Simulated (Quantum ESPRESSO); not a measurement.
# AlAs under biaxial strain, [111] free

How do the gap, the valleys and the masses of AlAs change in a film strained to its substrate, grown along [111]? The cell was relaxed beforehand at this level; its volume lies 3.6 % over that of the starting entry.

Program: Quantum ESPRESSO 7.5. Level of theory: DFT PBE, scalar-relativistic, plane waves, PseudoDojo norm-conserving pseudopotentials, table sr-pbe-0.4.1-standard. Results are calculated unless marked as measured.

## (1) The starting structure

The structure is cubic, space group F-43m (No. 216). The conventional cell has a = 5.727 Å, b = 5.727 Å, c = 5.727 Å, α = 90.00°, β = 90.00°, γ = 90.00°. Nearest to Al lie 4 As at 2.48 Å. As has 4 Al at 2.48 Å nearest. Farther neighbours are not listed.

## (2) Ground state

The ground state of the cell from which the strained cells are made.

Input file scf.in:

```
&control
   calculation = 'scf'
   prefix = 'x'
   outdir = './tmp'
   pseudo_dir = './pseudo'
   tprnfor = .true.
   tstress = .true.
/
&system
   ibrav = 0
   nat = 2
   ntyp = 2
   ecutwfc = 84.0
   occupations = 'fixed'
   nbnd = 11
/
&electrons
   conv_thr = 1.0d-12
   mixing_beta = 0.7
   electron_maxstep = 100
/
ATOMIC_SPECIES
 Al     26.9815  Al.upf
 As     74.9216  As.upf
CELL_PARAMETERS angstrom
     0.000000000    2.863733927    2.863733927
     2.863733927    0.000000000    2.863733927
     2.863733927    2.863733927    0.000000000
ATOMIC_POSITIONS crystal
 Al     0.000000000   0.000000000   0.000000000
 As     0.750000000   0.750000000   0.750000000
K_POINTS automatic
 6 6 6 0 0 0
```

The run is started by

```console
$ OMP_NUM_THREADS=1 mpirun -n 4 pw.x -nk 4 -in scf.in > scf.out
```

Output:

```text
Program PWSCF v.7.5

     This program is part of the open-source Quantum ESPRESSO suite
     for quantum simulation of materials; please cite
         "P. Giannozzi et al., J. Phys.:Condens. Matter 21 395502 (2009);
         "P. Giannozzi et al., J. Phys.:Condens. Matter 29 465901 (2017);
         "P. Giannozzi et al., J. Chem. Phys. 152 154105 (2020);
     in publications or presentations arising from this work. More details at

     Message from routine setup:
[...]
Total force =     0.000000     Total SCF correction =     0.000000

     Computing stress (Cartesian axis) and pressure

          total   stress  (Ry/bohr**3)                   (kbar)     P=        0.27
   0.00000180   0.00000000   0.00000000            0.27        0.00        0.00
   0.00000000   0.00000180   0.00000000            0.00        0.27        0.00
   0.00000000   0.00000000   0.00000180            0.00        0.00        0.27

     Writing all to output data dir ./tmp/x.save/ :
     XML data file, charge density, pseudopotentials, collected wavefunctions

   JOB DONE.
[key lines of the parts left out:]
!    total energy              =    -216.83984291 Ry
convergence has been achieved in  10 iterations
```

It took 5.5 s on 4 MPI ranks of Arm Neoverse V1, shared host; peak memory 0.08 GiB.

This step gave:

```yaml
free_energy: -2950.2564 eV
energy_per_atom: -1475.1282 eV
volume_per_atom: 23.49 Å³
pressure: 0.02700 GPa
gap_on_the_ground_state_mesh: 1.495 eV
```

At this level the gap is 1.50 eV on the k-mesh of the self-consistent run, which can miss the band edges.

## (3) Cell, strain +0 %

The unstrained member of the series.

Input file relax.in:

```
&control
   calculation = 'relax'
   prefix = 'x'
   outdir = './tmp'
   pseudo_dir = './pseudo'
   tprnfor = .true.
   tstress = .true.
   forc_conv_thr = 1.5d-04
   etot_conv_thr = 1.0d-06
   nstep = 40
/
&system
   ibrav = 0
   nat = 2
   ntyp = 2
   ecutwfc = 84.0
   occupations = 'smearing'
   smearing = 'gaussian'
   degauss = 0.001
/
&electrons
   conv_thr = 1.0d-10
   mixing_beta = 0.7
   electron_maxstep = 100
/
&ions
/
ATOMIC_SPECIES
 Al     26.9815  Al.upf
 As     74.9216  As.upf
CELL_PARAMETERS angstrom
     0.000330920    2.864064847    2.864064847
     2.864064847    0.000330920    2.864064847
     2.864064847    2.864064847    0.000330920
ATOMIC_POSITIONS crystal
 Al     0.000000000   0.000000000   0.000000000
 As     0.750000000   0.750000000   0.750000000
K_POINTS automatic
 6 6 6 0 0 0
```

The run is started by

```console
$ OMP_NUM_THREADS=1 mpirun -n 4 pw.x -nk 4 -in relax.in > relax.out
```

Output:

```text
[banner, memory and clock lines left out]
Program PWSCF v.7.5

     Message from routine setup:
     using ibrav=0 with symmetry is DISCOURAGED, use correct ibrav instead

     G-vector sticks info

     bravais-lattice index     =            0
     lattice parameter (alat)  =       7.6541  a.u.
     unit-cell volume          =     317.0296 (a.u.)^3
     number of atoms/cell      =            2
     number of atomic types    =            2
[...]
Gradient error          =      3.1E-05 Ry/Bohr

     bfgs converged in   1 scf cycles and   0 bfgs steps
     (criteria: energy <  1.0E-06 Ry, force <  1.5E-04 Ry/Bohr)

     End of BFGS Geometry Optimization

     Final energy             =    -216.8398429593 Ry
Begin final coordinates

ATOMIC_POSITIONS (crystal)
Al               0.0000000000        0.0000000000        0.0000000000
As               0.7500000000        0.7500000000        0.7500000000
End final coordinates

     XML data file, charge density, pseudopotentials, collected wavefunctions
[key lines of the parts left out:]
!    total energy              =    -216.83984296 Ry
the Fermi energy is     6.5151 ev
convergence has been achieved in   9 iterations
```

The job ended after 9.7 s (4 MPI ranks; peak memory 0.08 GiB; 38 s of CPU time).

Hardly anything moved in the relaxation; the energy changed by under 0.2 meV an atom.

The pressure is 0.01 GPa.

## (4) Band edges, strain +0 %

The curvature is taken from levels at small steps around each extremum, in 13 directions and at two step lengths.

Input file bands.in:

```
&control
  verbosity = 'high'
   calculation = 'bands'
   prefix = 'x'
   outdir = './tmp'
   pseudo_dir = './pseudo'
/
&system
  nbnd = 17
   ibrav = 0
   nat = 2
   ntyp = 2
   ecutwfc = 84.0
   occupations = 'smearing'
   smearing = 'gaussian'
   degauss = 0.001
/
&electrons
  diago_full_acc = .true.
  diago_thr_init = 1.0d-9
   conv_thr = 1.0d-10
   mixing_beta = 0.7
   electron_maxstep = 100
/
ATOMIC_SPECIES
 Al     26.9815  Al.upf
 As     74.9216  As.upf
CELL_PARAMETERS angstrom
     0.000330920    2.864064847    2.864064847
     2.864064847    0.000330920    2.864064847
     2.864064847    2.864064847    0.000330920
ATOMIC_POSITIONS crystal
 Al     0.000000000   0.000000000   0.000000000
 As     0.750000000   0.750000000   0.750000000
K_POINTS crystal
 265
   0.000000000 -0.500000000 -0.500000000 1
   0.000002107 -0.481766797 -0.481766797 1
   0.018233203 -0.499997893 -0.481766797 1
   0.018233203 -0.481766797 -0.499997893 1
   0.012894311 -0.487105689 -0.474214357 1
  -0.012891332 -0.487108668 -0.500000000 1
   0.012894311 -0.474214357 -0.487105689 1
  -0.012891332 -0.500000000 -0.487108668 1
      [... 257 more points cut here ...]
```

The run is started by

```console
$ OMP_NUM_THREADS=1 mpirun -n 4 pw.x -nk 4 -in bands.in > bands.out
```

Output:

```text
[banner, memory and clock lines left out]
Program PWSCF v.7.5

     Atomic positions and unit cell read from directory:
     ./tmp/x.save/

     Message from routine setup:
     using ibrav=0 with symmetry is DISCOURAGED, use correct ibrav instead

     G-vector sticks info

     bravais-lattice index     =            0
     lattice parameter (alat)  =       7.6541  a.u.
     unit-cell volume          =     317.0296 (a.u.)^3
     number of atoms/cell      =            2
     number of atomic types    =            2
     number of electrons       =        18.00
[...]
k =-0.6814 0.0000 0.0000 (  4120 PWs)   bands (ev):

   -28.3284 -28.3261 -28.3261 -28.3185 -28.3173  -3.7126   0.8309   4.0305
[...]
18.9403

          k =-0.7071 0.0258 0.0000 (  4125 PWs)   bands (ev):

[...]
19.2178

          k =-0.7071 0.0000 0.0258 (  4125 PWs)   bands (ev):

[...]
19.2178

     [... levels at further points cut ...]
          k = 0.0846 0.0250-0.0298 (  4127 PWs)   bands (ev):

   -28.3277 -28.3277 -28.3277 -28.3180 -28.3180  -5.4998   5.5018   5.9913
     6.0328   8.4357  10.2281  10.5509  10.5660  14.5330  15.0619  15.1490
    17.3702

     XML data file, pseudopotentials, collected wavefunctions
```

Elapsed: 64 s, on 4 MPI ranks; peak memory 0.08 GiB.

Principal masses from central differences at 0.008 and 0.03 1/Å; none where several bands meet, where no mass tensor could be fitted or where the gap at the point is too small for a parabola; 0.04 and 0.08 1/Å away from Γ, extrapolated to zero step, since the plane-wave count jumps with k; further search points (duplicates, points on the flank of a listed extremum, points without a mass tensor) are left out. Band extrema:

| band | point | k1 | k2 | k3 | valleys in the zone | degeneracy | E - E_VBM (eV) | direct gap there (eV) | m1 (m_e) | m2 (m_e) | m3 (m_e) | DOS mass of one valley (m_e) | conductivity mass (m_e) | non-parabolicity (1/eV) |
| --- | --- | --- | --- | --- | --- | --- | --- | --- | --- | --- | --- | --- | --- | --- |
| conduction | (0,0.5,0.5) | 0 | 0.5 | 0.5 | 3 | 1 | 1.495 | 3.589 | 0.243 | 0.243 | 0.895 | 0.375 | 0.321 | - |
| conduction | Γ | 0 | 0 | 0 | 1 | 1 | 1.77 | 1.77 | 0.102 | 0.103 | 0.103 | 0.103 | 0.103 | 0.69 |
| conduction | (0,0,0.5) | 0 | 0 | 0.5 | 4 | 1 | 2.011 | 2.811 | 0.141 | 0.141 | 1.65 | 0.321 | 0.203 | - |
| valence | Γ | 0 | 0 | 0 | 1 | 3 | 0 | 1.77 | - | - | - | - | - | - |

The gap is 1.495 eV. Spin–orbit coupling, left out, would remix the top valence bands.

## (5) Cell, strain -0.5 %

The strain in the plane is imposed. The free axis is adjusted in a few runs until its stress vanishes, with the ions relaxed where symmetry leaves them free; the last run is shown.

The cell differs from the one that the last finished run ended in (α 60.0 → 59.7°, β 60.0 → 59.7°, γ 60.0 → 59.7°).

relax.in, as its differences from that of step 3:

```diff
@@ -31,5 +31,5 @@
 CELL_PARAMETERS angstrom
-     0.000330920    2.864064847    2.864064847
-     2.864064847    0.000330920    2.864064847
-     2.864064847    2.864064847    0.000330920
+     0.014585951    2.864001209    2.864001209
+     2.864001209    0.014585951    2.864001209
+     2.864001209    2.864001209    0.014585951
 ATOMIC_POSITIONS crystal
```

The run is started by

```console
$ OMP_NUM_THREADS=1 mpirun -n 4 pw.x -nk 4 -in relax.in > relax.out
```

Output:

```text
[banner, memory and clock lines left out]
Program PWSCF v.7.5

     Message from routine setup:
     using ibrav=0 with symmetry is DISCOURAGED, use correct ibrav instead

     G-vector sticks info

     bravais-lattice index     =            0
     lattice parameter (alat)  =       7.6540  a.u.
     unit-cell volume          =     314.6413 (a.u.)^3
     number of atoms/cell      =            2
     number of atomic types    =            2
[...]
bfgs converged in   4 scf cycles and   3 bfgs steps
     (criteria: energy <  1.0E-06 Ry, force <  1.5E-04 Ry/Bohr)

     End of BFGS Geometry Optimization

     Final energy             =    -216.8397541978 Ry

     File ./tmp/x.bfgs deleted, as requested
Begin final coordinates

ATOMIC_POSITIONS (crystal)
Al              -0.0003632334       -0.0003632334       -0.0003632334
As               0.7503632334        0.7503632334        0.7503632334
End final coordinates

     XML data file, charge density, pseudopotentials, collected wavefunctions
[key lines of the parts left out:]
!    total energy              =    -216.83975420 Ry
the Fermi energy is     6.6452 ev
convergence has been achieved in   5 iterations
```

The job ended after 25 s (4 MPI ranks; peak memory 0.11 GiB; 100 s of CPU time).

No atom moved by 0.005 Å in the relaxation.

With a free strain of +0.26 %, built into this cell, the stress on the free axis is gone.

## (6) Band edges, strain -0.5 %

Input file bands.in:

```
&control
  verbosity = 'high'
   calculation = 'bands'
   prefix = 'x'
   outdir = './tmp'
   pseudo_dir = './pseudo'
/
&system
  nbnd = 17
   ibrav = 0
   nat = 2
   ntyp = 2
   ecutwfc = 84.0
   occupations = 'smearing'
   smearing = 'gaussian'
   degauss = 0.001
/
&electrons
  diago_full_acc = .true.
  diago_thr_init = 1.0d-9
   conv_thr = 1.0d-10
   mixing_beta = 0.7
   electron_maxstep = 100
/
ATOMIC_SPECIES
 Al     26.9815  Al.upf
 As     74.9216  As.upf
CELL_PARAMETERS angstrom
     0.014585951    2.864001209    2.864001209
     2.864001209    0.014585951    2.864001209
     2.864001209    2.864001209    0.014585951
ATOMIC_POSITIONS crystal
 Al    -0.000363233  -0.000363233  -0.000363233
 As     0.750363233   0.750363233   0.750363233
K_POINTS crystal
 265
   0.000000000  0.500000000  0.500000000 1
   0.000092857  0.518232798  0.518232798 1
   0.018232798  0.500092857  0.518232798 1
   0.018232798  0.518232798  0.500092857 1
   0.012958195  0.512958195  0.525785070 1
  -0.012826875  0.512826875  0.500000000 1
   0.012958195  0.525785070  0.512958195 1
  -0.012826875  0.500000000  0.512826875 1
      [... 257 more points cut here ...]
```

The run is started by

```console
$ OMP_NUM_THREADS=1 mpirun -n 4 pw.x -nk 4 -in bands.in > bands.out
```

Output:

```text
[banner, memory and clock lines left out]
Program PWSCF v.7.5

     Atomic positions and unit cell read from directory:
     ./tmp/x.save/

     Message from routine setup:
     using ibrav=0 with symmetry is DISCOURAGED, use correct ibrav instead

     G-vector sticks info

     bravais-lattice index     =            0
     lattice parameter (alat)  =       7.6540  a.u.
     unit-cell volume          =     314.6413 (a.u.)^3
     number of atoms/cell      =            2
     number of atomic types    =            2
     number of electrons       =        18.00
[...]
k = 0.7347-0.0018-0.0018 (  4099 PWs)   bands (ev):

   -28.2480 -28.2457 -28.2448 -28.2373 -28.2361  -3.6483   0.8871   4.0672
[...]
19.0582

          k = 0.7089 0.0240-0.0018 (  4102 PWs)   bands (ev):

[...]
19.3207

          k = 0.7089-0.0018 0.0240 (  4102 PWs)   bands (ev):

[...]
19.3207

     [... levels at further points cut ...]
          k = 0.0353-0.0242-0.0303 (  4077 PWs)   bands (ev):

   -28.2482 -28.2465 -28.2465 -28.2368 -28.2368  -5.4965   5.9627   6.1493
     6.1971   8.2289  10.4335  10.4839  10.5225  15.0408  15.0594  15.1078
    17.4707

     XML data file, pseudopotentials, collected wavefunctions
```

Wall time 63 s (4 MPI ranks); peak memory 0.11 GiB.

Principal masses from central differences at 0.008 and 0.03 1/Å; none where several bands meet, where no mass tensor could be fitted or where the gap at the point is too small for a parabola; 0.04 and 0.08 1/Å away from Γ, extrapolated to zero step, since the plane-wave count jumps with k; further search points (duplicates, points on the flank of a listed extremum, points without a mass tensor) are left out. Band extrema:

```
      band        point  k1   k2   k3  valleys in the zone  degeneracy  E - E_VBM (eV)  direct gap there (eV)  m1 (m_e)  m2 (m_e)  m3 (m_e)  DOS mass of one valley (m_e)  conductivity mass (m_e)  non-parabolicity (1/eV)
conduction  (0,0.5,0.5)   0  0.5  0.5                    3           1            1.46                  3.563     0.226      0.26     0.884                         0.373                    0.319                        -
conduction            Γ   0    0    0                    1           1           1.805                  1.805     0.101     0.107     0.107                         0.105                    0.105                     0.68
conduction    (0,0,0.5)   0    0  0.5                    3           1           1.997                  2.818      0.14     0.143      1.65                         0.321                    0.204                        -
   valence            Γ   0    0    0                    1           2               0                  1.805         -         -         -                             -                        -                        -
```

The gap is 1.460 eV, -35 meV against the first member of the series.

## (7) Cell, strain +0.5 %

The cell differs from the one that the last finished run ended in (α 59.7 → 60.3°, β 59.7 → 60.3°, γ 59.7 → 60.3°).

relax.in, as its differences from that of step 5:

```diff
@@ -31,5 +31,5 @@
 CELL_PARAMETERS angstrom
-     0.014585951    2.864001209    2.864001209
-     2.864001209    0.014585951    2.864001209
-     2.864001209    2.864001209    0.014585951
+    -0.013809561    2.864243035    2.864243035
+     2.864243035   -0.013809561    2.864243035
+     2.864243035    2.864243035   -0.013809561
 ATOMIC_POSITIONS crystal
```

The run is started by

```console
$ OMP_NUM_THREADS=1 mpirun -n 4 pw.x -nk 4 -in relax.in > relax.out
```

Output:

```text
[banner, memory and clock lines left out]
Program PWSCF v.7.5

     Message from routine setup:
     using ibrav=0 with symmetry is DISCOURAGED, use correct ibrav instead

     G-vector sticks info

     bravais-lattice index     =            0
     lattice parameter (alat)  =       7.6547  a.u.
     unit-cell volume          =     319.4374 (a.u.)^3
     number of atoms/cell      =            2
     number of atomic types    =            2
[...]
bfgs converged in   4 scf cycles and   3 bfgs steps
     (criteria: energy <  1.0E-06 Ry, force <  1.5E-04 Ry/Bohr)

     End of BFGS Geometry Optimization

     Final energy             =    -216.8397661427 Ry

     File ./tmp/x.bfgs deleted, as requested
Begin final coordinates

ATOMIC_POSITIONS (crystal)
Al               0.0003355287        0.0003355287        0.0003355287
As               0.7496644713        0.7496644713        0.7496644713
End final coordinates

     XML data file, charge density, pseudopotentials, collected wavefunctions
[key lines of the parts left out:]
!    total energy              =    -216.83976614 Ry
the Fermi energy is     6.3947 ev
convergence has been achieved in   5 iterations
```

Wall time 25 s (4 MPI ranks); peak memory 0.13 GiB.

Hardly anything moved in the relaxation; the energy changed by under 0.2 meV an atom.

With a free strain of -0.22 %, built into this cell, the stress on the free axis is gone.

(Continued in part 2 of 4.)

[Launcher and loader lines and one remark on files are left out of these logs.]

[Logs are printed without paths, hosts, clocks, repeated set-up lines and the standing remarks that a program may print on its own settings, such as how far it seeks lower states.]

[Hosts, paths, dates, database ids (printed as entryN), source tags and the programs' standing remarks are cut or masked in the printed files.]
